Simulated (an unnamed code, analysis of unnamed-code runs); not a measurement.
# Moving an added electron between Fe sites in FeSO4 (Pnma)

Aim: the energy barrier that a trapped electron meets when it moves from one Fe atom to another one nearby in FeSO4 (Pnma). The model is a cell of 48 host atoms.

Calculated with the unnamed code; plane-wave PAW DFT, PBEsol+U; relaxation of all atoms of a supercell at fixed charge in a uniform background; PAW set soft_1.

This is a report of a sequence of runs, with most program output left out.

## (1) The structure

The cell holds 48 atoms: 8 Fe, 8 S and 32 O. Cell: a = 8.316 Å, b = 9.993 Å, c = 11.065 Å, α = 46.2°, β = 60.1°, γ = 73.7°. It derives from FeSO4 (space group Pnma). Nearest the centre at fractional (0.250, 0.250, 0.750): O43 at 1.42 Å, O35 at 1.42 Å, S13 at 2.30 Å, S9 at 2.30 Å, O21 at 2.38 Å, O17 at 2.38 Å, Fe7 at 2.41 Å, Fe8 at 2.41 Å.

Hubbard terms: Fe d 5.0 eV. They were chosen, not fitted, to curb self-interaction in the shells named, the trial site's among them. The two sites are Fe8 and Fe7. The cell's shortest repeat is 8.3 Å. The host's moments were started antiferromagnetic in the unit cell, high spin; both sites carry the same spin direction.

## (2) The cell without the carrier

The neutral cell is relaxed first, from small random displacements, so that bond lengths and moments with the carrier can be set beside those of a relaxed cell without it.

The input, neutral.relax/input.yaml:

```yaml
crystal:
  lattice:
    - [-2.4e-07, 6.77270779, 4.82616503]
    - [8.75003942, -3.1e-07, 4.82616503]
    - [8.75003918, 6.77270748, 0.0]
  atoms:
    - { symbol: Fe, position: [0.25, 0.25, 0.25], spin: 4.0 }
    - { symbol: Fe, position: [0.75, 0.75, 0.75], spin: 4.0 }
    - { symbol: Fe, position: [0.25, 0.75, 0.25], spin: 4.0 }
    - { symbol: Fe, position: [0.75, 0.25, 0.75], spin: 4.0 }
    - { symbol: Fe, position: [0.0, 0.5, 0.0], spin: -4.0 }
    - { symbol: Fe, position: [0.5, 0.0, 0.5], spin: -4.0 }
    - { symbol: Fe, position: [0.0, 0.0, 0.0], spin: -4.0 }
    - { symbol: Fe, position: [0.5, 0.5, 0.5], spin: -4.0 }
    - { symbol: S, position: [0.225045, 0.297908, 0.524955] }
    - { symbol: S, position: [0.725045, 0.797908, 0.024955] }
    - { symbol: S, position: [0.297908, 0.725045, 0.952092] }
    - { symbol: S, position: [0.797908, 0.225045, 0.452092] }
    - { symbol: S, position: [0.274955, 0.202092, 0.975045] }
    - { symbol: S, position: [0.774955, 0.702092, 0.475045] }
    - { symbol: S, position: [0.202092, 0.774955, 0.547908] }
    - { symbol: S, position: [0.702092, 0.274955, 0.047908] }
    - { symbol: O, position: [0.050822, 0.179651, 0.699178] }
    - { symbol: O, position: [0.550822, 0.679651, 0.199178] }
    - { symbol: O, position: [0.179651, 0.550822, 0.070349] }
    - { symbol: O, position: [0.679651, 0.050822, 0.570349] }
    - { symbol: O, position: [0.449178, 0.320349, 0.800822] }
    - { symbol: O, position: [0.949178, 0.820349, 0.300822] }
    - { symbol: O, position: [0.320349, 0.949178, 0.429651] }
    - { symbol: O, position: [0.820349, 0.449178, 0.929651] }
    - { symbol: O, position: [0.315787, 0.216263, 0.434213] }
    - { symbol: O, position: [0.815787, 0.716263, 0.934213] }
    - { symbol: O, position: [0.216263, 0.815787, 0.033737] }
    - { symbol: O, position: [0.716263, 0.315787, 0.533737] }
    - { symbol: O, position: [0.184213, 0.283737, 0.065787] }
    - { symbol: O, position: [0.684213, 0.783737, 0.565787] }
    - { symbol: O, position: [0.283737, 0.684213, 0.466263] }
    - { symbol: O, position: [0.783737, 0.184213, 0.966263] }
    - { symbol: O, position: [0.197863, 0.640757, 0.734197] }
    - { symbol: O, position: [0.697863, 0.140757, 0.234197] }
    - { symbol: O, position: [0.140757, 0.197863, 0.927182] }
    - { symbol: O, position: [0.640757, 0.697863, 0.427182] }
    - { symbol: O, position: [0.484197, 0.677183, 0.947863] }
    - { symbol: O, position: [0.984197, 0.177183, 0.447863] }
    - { symbol: O, position: [0.177183, 0.484197, 0.390757] }
    - { symbol: O, position: [0.677183, 0.984197, 0.890757] }
    - { symbol: O, position: [0.302137, 0.859243, 0.765803] }
    - { symbol: O, position: [0.802137, 0.359243, 0.265803] }
    - { symbol: O, position: [0.359243, 0.302137, 0.572818] }
    - { symbol: O, position: [0.859243, 0.802137, 0.072818] }
    - { symbol: O, position: [0.015803, 0.822817, 0.552137] }
    - { symbol: O, position: [0.515803, 0.322817, 0.052137] }
    - { symbol: O, position: [0.322817, 0.015803, 0.109243] }
    - { symbol: O, position: [0.822817, 0.515803, 0.609243] }
basis:
  ecutwfc: 420
  xc_grid: 2
hamiltonian:
  xc: pbesol
  hubbard:
    sites: [{ species: Fe, l: d, u_eff: 5.0 }]
    projectors: ortho-atomic
  pseudopotentials: { kind: paw, paw: { folder: soft_1 }, xc_functional: pbe }
kpoints:
  mp_grid: { grid: [1, 1, 1] }
magnetization:
  spin_polarized: true
  initial_magnetization: 0
  spin_locking: { lock_magnetization: hard }
scf:
  occupations: { method: fermi_dirac, width: 0.01 }
  max_iter: 120
  lower_state_search: "off"
output:
  forces: true
relax:
  f_tol: 0.02
  max_steps: 70
  random_displacement: { amplitude: 0.04, seed: 8387 }
checkpoint:
  write: "../neutral.relax.run"
  compress: false
  write_wavefunctions: true
  write_every: 100000
```

The run is started by

```console
$ dft run input.yaml --threads 32 --pin off --max-ram 84787MiB --backend cuda --events-out ev --progress --plain --runs-dir out --max-vram 78GiB
```

Wall time 5.1 s (1 × NVIDIA GB200 with 32 threads of Arm Neoverse V2, shared host); peak memory 1.3 GiB.

The largest displacement from an ideal site is 0.011 Å.

## (3) The electron on the first site

The nearest neighbour or neighbours of the site start displaced and the site's starting moment is changed by the carrier's spin, since a carrier doesn't trap itself in the undistorted lattice.

The input, A.relax/input.yaml:

```yaml
crystal:
  lattice:
    - [-2.4e-07, 6.77270779, 4.82616503]
    - [8.75003942, -3.1e-07, 4.82616503]
    - [8.75003918, 6.77270748, 0.0]
  atoms:
    - { symbol: Fe, position: [0.250666, 0.250897, 0.249453], spin: 4.0 }
    - { symbol: Fe, position: [0.750699, 0.750847, 0.749423], spin: 4.0 }
    - { symbol: Fe, position: [0.250764, 0.750855, 0.249421], spin: 4.0 }
    - { symbol: Fe, position: [0.75083, 0.250761, 0.749474], spin: 4.0 }
    - { symbol: Fe, position: [0.000709, 0.500858, -0.000559], spin: -4.0 }
    - { symbol: Fe, position: [0.500629, 0.00077, 0.499498], spin: -4.0 }
    - { symbol: Fe, position: [0.000557, 0.00077, -0.000326], spin: -4.0 }
    - { symbol: Fe, position: [0.50073, 0.500738, 0.499466], spin: -3.0 }
    - { symbol: S, position: [0.225169, 0.298471, 0.525016] }
    - { symbol: S, position: [0.725166, 0.798547, 0.024909] }
    - { symbol: S, position: [0.298371, 0.725387, 0.951784] }
    - { symbol: S, position: [0.798409, 0.225272, 0.451788] }
    - { symbol: S, position: [0.276206, 0.203154, 0.974004] }
    - { symbol: S, position: [0.776181, 0.703034, 0.474036] }
    - { symbol: S, position: [0.202988, 0.776356, 0.547077] }
    - { symbol: S, position: [0.70297, 0.276284, 0.04723] }
    - { symbol: O, position: [0.051284, 0.179291, 0.698932] }
    - { symbol: O, position: [0.554034, 0.688792, 0.182926] }
    - { symbol: O, position: [0.17913, 0.551534, 0.070963] }
    - { symbol: O, position: [0.679284, 0.051358, 0.570924] }
    - { symbol: O, position: [0.447394, 0.312732, 0.815997] }
    - { symbol: O, position: [0.950037, 0.822299, 0.300135] }
    - { symbol: O, position: [0.322221, 0.9502, 0.427923] }
    - { symbol: O, position: [0.822089, 0.450202, 0.928077] }
    - { symbol: O, position: [0.316512, 0.217918, 0.433596] }
    - { symbol: O, position: [0.816692, 0.718071, 0.933421] }
    - { symbol: O, position: [0.2179, 0.816817, 0.032329] }
    - { symbol: O, position: [0.729863, 0.306489, 0.534192] }
    - { symbol: O, position: [0.184871, 0.283868, 0.06526] }
    - { symbol: O, position: [0.684615, 0.783522, 0.565515] }
    - { symbol: O, position: [0.27149, 0.695047, 0.464763] }
    - { symbol: O, position: [0.783556, 0.184877, 0.966665] }
    - { symbol: O, position: [0.198981, 0.642825, 0.733121] }
    - { symbol: O, position: [0.699079, 0.142716, 0.233229] }
    - { symbol: O, position: [0.14265, 0.19919, 0.925497] }
    - { symbol: O, position: [0.650967, 0.710722, 0.421324] }
    - { symbol: O, position: [0.484363, 0.676722, 0.947889] }
    - { symbol: O, position: [0.984415, 0.176772, 0.447868] }
    - { symbol: O, position: [0.176604, 0.484491, 0.391524] }
    - { symbol: O, position: [0.676546, 0.984538, 0.89142] }
    - { symbol: O, position: [0.302253, 0.858966, 0.765793] }
    - { symbol: O, position: [0.802336, 0.358793, 0.265778] }
    - { symbol: O, position: [0.350529, 0.290682, 0.577646] }
    - { symbol: O, position: [0.858661, 0.80251, 0.073469] }
    - { symbol: O, position: [0.017017, 0.825026, 0.550903] }
    - { symbol: O, position: [0.516961, 0.324789, 0.051165] }
    - { symbol: O, position: [0.324662, 0.017151, 0.107654] }
    - { symbol: O, position: [0.824822, 0.517074, 0.607537] }
total_charge: -1
basis:
  ecutwfc: 420
  xc_grid: 2
hamiltonian:
  xc: pbesol
  hubbard:
    sites: [{ species: Fe, l: d, u_eff: 5.0 }]
    projectors: ortho-atomic
  pseudopotentials: { kind: paw, paw: { folder: soft_1 }, xc_functional: pbe }
kpoints:
  mp_grid: { grid: [1, 1, 1] }
magnetization:
  spin_polarized: true
  initial_magnetization: 1
  spin_locking: { lock_magnetization: hard }
scf:
  occupations: { method: fermi_dirac, width: 0.01 }
  max_iter: 120
  lower_state_search: "off"
output:
  forces: true
relax:
  f_tol: 0.015
  max_steps: 70
  escape_saddle: false
checkpoint:
  write: "../A.relax.run"
  compress: false
  write_wavefunctions: true
  write_every: 100000
```

Elapsed: 8.1 s, on 1 × NVIDIA GB200 with 32 threads; peak memory 1.2 GiB.

Relaxation path:

| step | energy less that of the first step (eV) | largest force component (eV/Å) |
| --- | --- | --- |
| 1 | 0.0000 | 4.0303 |
| 2 | -0.5719 | 1.9854 |
| 3 | -0.8624 | 0.2295 |
| 4 | -0.8732 | 0.1252 |
| 5 | -0.8790 | 0.0615 |
| 6 | -0.8800 | 0.0338 |
| 7 | -0.8804 | 0.0155 |
| 8 | -0.8805 | 0.0071 |

The atoms that moved most (Å):

| atom | dx | dy | dz | length |
| --- | --- | --- | --- | --- |
| O28 | 0.050 | -0.058 | 0.022 | 0.080 |
| O31 | -0.050 | 0.058 | -0.022 | 0.079 |
| O30 | 0.041 | 0.015 | 0.054 | 0.070 |
| O25 | -0.041 | -0.014 | -0.052 | 0.068 |
| O36 | 0.004 | -0.063 | -0.019 | 0.066 |
| O43 | -0.002 | 0.062 | 0.020 | 0.065 |
| O40 | -0.010 | -0.035 | 0.053 | 0.064 |
| O47 | 0.009 | 0.036 | -0.053 | 0.064 |

The moves above count from the input, in which the site's nearest neighbours were already displaced; the distances below compare with the cell without the carrier.

Distances from Fe8 without and with the electron:

| atom | without (Å) | with (Å) |
| --- | --- | --- |
| O36 | 2.02 | 2.12 |
| O43 | 2.02 | 2.12 |
| O28 | 2.15 | 2.20 |
| O31 | 2.16 | 2.20 |
| O21 | 2.29 | 2.40 |
| O18 | 2.29 | 2.40 |

The largest changes of the moments are 0.81 μB on Fe8, -0.02 μB on Fe1 and -0.02 μB on Fe2. The largest part sits on the chosen site.

## (4) The electron on the second site

The same start is made on the second site, to get the end of the hop.

The input, B.relax/input.yaml:

```yaml
crystal:
  lattice:
    - [-2.4e-07, 6.77270779, 4.82616503]
    - [8.75003942, -3.1e-07, 4.82616503]
    - [8.75003918, 6.77270748, 0.0]
  atoms:
    - { symbol: Fe, position: [0.250666, 0.250897, 0.249453], spin: 4.0 }
    - { symbol: Fe, position: [0.750699, 0.750847, 0.749423], spin: 4.0 }
[... 4 atom lines left out ...]
    - { symbol: Fe, position: [0.000557, 0.00077, -0.000326], spin: -3.0 }
[... 1 atom line left out ...]
    - { symbol: S, position: [0.225169, 0.298471, 0.525016] }
[... 3 atom lines left out ...]
    - { symbol: S, position: [0.276206, 0.203154, 0.974004] }
[... 7 atom lines left out ...]
    - { symbol: O, position: [0.450136, 0.322215, 0.800114] }
[... 13 atom lines left out ...]
    - { symbol: O, position: [0.150995, 0.210944, 0.921286] }
[... 7 atom lines left out ...]
    - { symbol: O, position: [0.35877, 0.302332, 0.573538] }
[... 4 atom lines left out ...]
    - { symbol: O, position: [0.824822, 0.517074, 0.607537] }
total_charge: -1
basis:
  ecutwfc: 420
  xc_grid: 2
hamiltonian:
  xc: pbesol
  hubbard:
    sites: [{ species: Fe, l: d, u_eff: 5.0 }]
    projectors: ortho-atomic
  pseudopotentials: { kind: paw, paw: { folder: soft_1 }, xc_functional: pbe }
kpoints:
  mp_grid: { grid: [1, 1, 1] }
magnetization:
  spin_polarized: true
  initial_magnetization: 1
  spin_locking: { lock_magnetization: hard }
scf:
  occupations: { method: fermi_dirac, width: 0.01 }
  max_iter: 120
  lower_state_search: "off"
output:
  forces: true
relax:
  f_tol: 0.015
  max_steps: 70
  escape_saddle: false
checkpoint:
  write: "../B.relax.run"
  compress: false
  write_wavefunctions: true
  write_every: 100000
```

Wall time 6.7 s (1 × NVIDIA GB200 with 32 threads); peak memory 1.3 GiB; 29 s of CPU time.

Distances from Fe7 without and with the electron:

| atom | without (Å) | with (Å) |
| --- | --- | --- |
| O44 | 2.02 | 2.12 |
| O35 | 2.02 | 2.12 |
| O32 | 2.15 | 2.20 |
| O27 | 2.16 | 2.20 |
| O22 | 2.29 | 2.40 |
| O17 | 2.29 | 2.40 |

The largest changes of the moments are 0.81 μB on Fe7, -0.02 μB on Fe1 and -0.02 μB on Fe2. The largest part sits on the chosen site.

## (5) Points on the line between the two structures

All atoms move on the straight line between the two relaxed structures, 2.77 amu^1/2 Å long in mass-weighted terms. Each point starts from the state of the point before, once from either end, so that both localised states can be followed; the midpoint is also started with the carrier shared.

The input, A.x0500/input.yaml:

```yaml
crystal:
  lattice:
    - [-2.4e-07, 6.77270779, 4.82616503]
    - [8.75003942, -3.1e-07, 4.82616503]
    - [8.75003918, 6.77270748, 0.0]
  atoms:
    - { symbol: Fe, position: [0.250669, 0.250832, 0.249486], spin: 4.0 }
    - { symbol: Fe, position: [0.750701, 0.750804, 0.749467], spin: 4.0 }
[... 4 atom lines left out ...]
    - { symbol: Fe, position: [0.000681, 0.000805, -0.000505], spin: -4.0 }
    - { symbol: Fe, position: [0.500679, 0.500804, 0.499493], spin: -3.0 }
    - { symbol: S, position: [0.223942, 0.297441, 0.5243] }
[... 3 atom lines left out ...]
    - { symbol: S, position: [0.277513, 0.204143, 0.974583] }
[... 21 atom lines left out ...]
    - { symbol: O, position: [0.146801, 0.204579, 0.921864] }
[... 7 atom lines left out ...]
    - { symbol: O, position: [0.354851, 0.297104, 0.576771] }
[... 4 atom lines left out ...]
    - { symbol: O, position: [0.822661, 0.516494, 0.610552] }
total_charge: -1
basis:
  ecutwfc: 420
  xc_grid: 2
hamiltonian:
  xc: pbesol
  hubbard:
    sites: [{ species: Fe, l: d, u_eff: 5.0 }]
    projectors: ortho-atomic
  pseudopotentials: { kind: paw, paw: { folder: soft_1 }, xc_functional: pbe }
kpoints:
  mp_grid: { grid: [1, 1, 1] }
magnetization:
  spin_polarized: true
  initial_magnetization: 1
  spin_locking: { lock_magnetization: hard }
scf:
  occupations: { method: fermi_dirac, width: 0.01 }
  max_iter: 120
  lower_state_search: "off"
output:
  forces: true
  eigenvalues: true
  eigenstates: { localisation: true }
  write_density: true
  write_potential: true
  volumetric_format: npy
checkpoint:
  read: "../A.x0375.run"
  write: "../A.x0500.run"
  compress: false
  write_wavefunctions: true
  write_every: 100000
```

Wall time 2.1 s (1 × NVIDIA GB200 with 32 threads); peak memory 1.1 GiB; 7.1 s of CPU time.

From eigenstates.tsv, first k-point; energies on the run's zero. The participation number counts the atoms that a state is spread over, of 48; bands count from 0.

| spin | band | energy (eV) | occupation | participation | largest share on | share |
| --- | --- | --- | --- | --- | --- | --- |
| down | 178 | 5.110 | 1.00 | 3.8 | Fe4 | 0.36 |
| down | 179 | 6.367 | 1.00 | 1.5 | Fe8 | 0.81 |
| down | 180 | 7.129 | 1.00 | 1.3 | Fe8 | 0.89 |
| down | 181 | 7.284 | 1.00 | 1.5 | Fe8 | 0.83 |
| down | 182 | 7.322 | 1.00 | 1.4 | Fe8 | 0.83 |
| down | 183 | 7.773 | 1.00 | 1.8 | Fe8 | 0.74 |
| down | 184 | 9.587 | 0.00 | 8.6 | Fe1 | 0.22 |
| down | 185 | 9.688 | 0.00 | 2.7 | Fe1 | 0.43 |
| down | 186 | 9.815 | 0.00 | 3.2 | Fe3 | 0.40 |
| down | 187 | 9.866 | 0.00 | 2.9 | Fe2 | 0.42 |
| down | 188 | 9.873 | 0.00 | 5.2 | Fe1 | 0.26 |
| up | 179 | 4.909 | 1.00 | 4.4 | Fe6 | 0.43 |
| up | 180 | 4.934 | 1.00 | 15.4 | O38 | 0.11 |
| up | 181 | 5.084 | 1.00 | 9.7 | Fe6 | 0.25 |
| up | 182 | 5.106 | 1.00 | 14.4 | O18 | 0.09 |
| up | 183 | 8.827 | 1.00 | 1.3 | Fe8 | 0.87 |
| up | 184 | 9.007 | 1.00 | 1.4 | Fe8 | 0.85 |
| up | 185 | 9.265 | 0.00 | 1.5 | Fe7 | 0.82 |
| up | 186 | 9.481 | 0.00 | 1.4 | Fe7 | 0.86 |
| up | 187 | 9.629 | 0.00 | 2.2 | Fe6 | 0.65 |
| up | 188 | 9.652 | 0.00 | 1.7 | Fe5 | 0.76 |
| up | 189 | 9.785 | 0.00 | 2.5 | Fe7 | 0.57 |

Under PBEsol+U (5 eV) at the zone centre alone, the highest filled state is spin up, spread over 1 of 48 atoms, and the lowest empty one, 0.26 eV above it, is spin up, spread over 1 of 48 atoms.

Free energies from the first end:

| started from | fraction | energy (eV) | moment change on Fe8 (μB) | on Fe7 (μB) |
| --- | --- | --- | --- | --- |
| first site | 0 | 0.000 | 0.81 | 0.00 |
| first site | 0.125 | 0.011 | 0.81 | -0.01 |
| first site | 0.25 | 0.042 | 0.81 | -0.02 |
| first site | 0.375 | 0.095 | 0.82 | -0.02 |
| first site | 0.5 | 0.168 | 0.81 | -0.03 |
| first site | 0.625 | 0.096 | -0.02 | 0.82 |
| second site | 0.875 | 0.011 | -0.01 | 0.81 |
| second site | 0.75 | 0.043 | -0.02 | 0.81 |
| second site | 0.625 | 0.096 | -0.02 | 0.82 |
| second site | 0.5 | 0.169 | -0.03 | 0.81 |
| second site | 0.375 | 0.095 | 0.82 | -0.02 |
| shared | 0.5 | 0.191 | 0.34 | 0.38 |
| second site | 1 | 0.000 | 0.00 | 0.81 |

## (6) Results

```
barrier forward                               : 0.17 eV
barrier backward                              : 0.17 eV
distance of the two sites without the carrier : 4.83 Å
carrier at the midpoint                       : on one site
```

In words: On this line the electron must cross 0.17 eV to hop 4.83 Å; both ends have the same energy within 0.005 eV. At the midpoint the lowest state found keeps the carrier on one site. With an assumed attempt frequency of 1e13 per second the rate at 300 K would be 2e+10 per second for this barrier, if every crossing succeeded. A straight line need not be the lowest path, so the true barrier at this U can be lower, or higher if the ends can still break their symmetry. The second site lies about half a repeat away: the first meets it and its image at 4.83 and 4.83 Å, so the cell models a chain, and nothing is concluded on the coupling of a single pair. A shorter hop, 3.39 Å to Fe3 (opposite spin), was not computed. No run compares the localised electron with one spread in the band, so its binding is unknown and the barrier may exceed it. The magnetic order was assumed and need not be the ground state. The total moment is locked, so a carrier of the other spin direction was not tried. The program's search for lower electronic states was switched off in all runs, so that each state is followed; none is shown to be the lowest at its structure. No image-charge correction is applied; it nearly cancels along the line while the charge stays localised. Limits: sampling at the zone centre alone can move energies of charged and open-shell states by tenths of an eV or more in cells of this size; the images are only 8.3 Å apart; gap and trapping depend on the U chosen (Fe d 5.0 eV).

[Logs are printed without paths, hosts, clocks, repeated set-up lines and the standing remarks that a program may print on its own settings, such as how far it seeks lower states.]

[Hosts, paths, dates, database ids (printed as entryN), source tags and the programs' standing remarks are cut or masked in the printed files.]
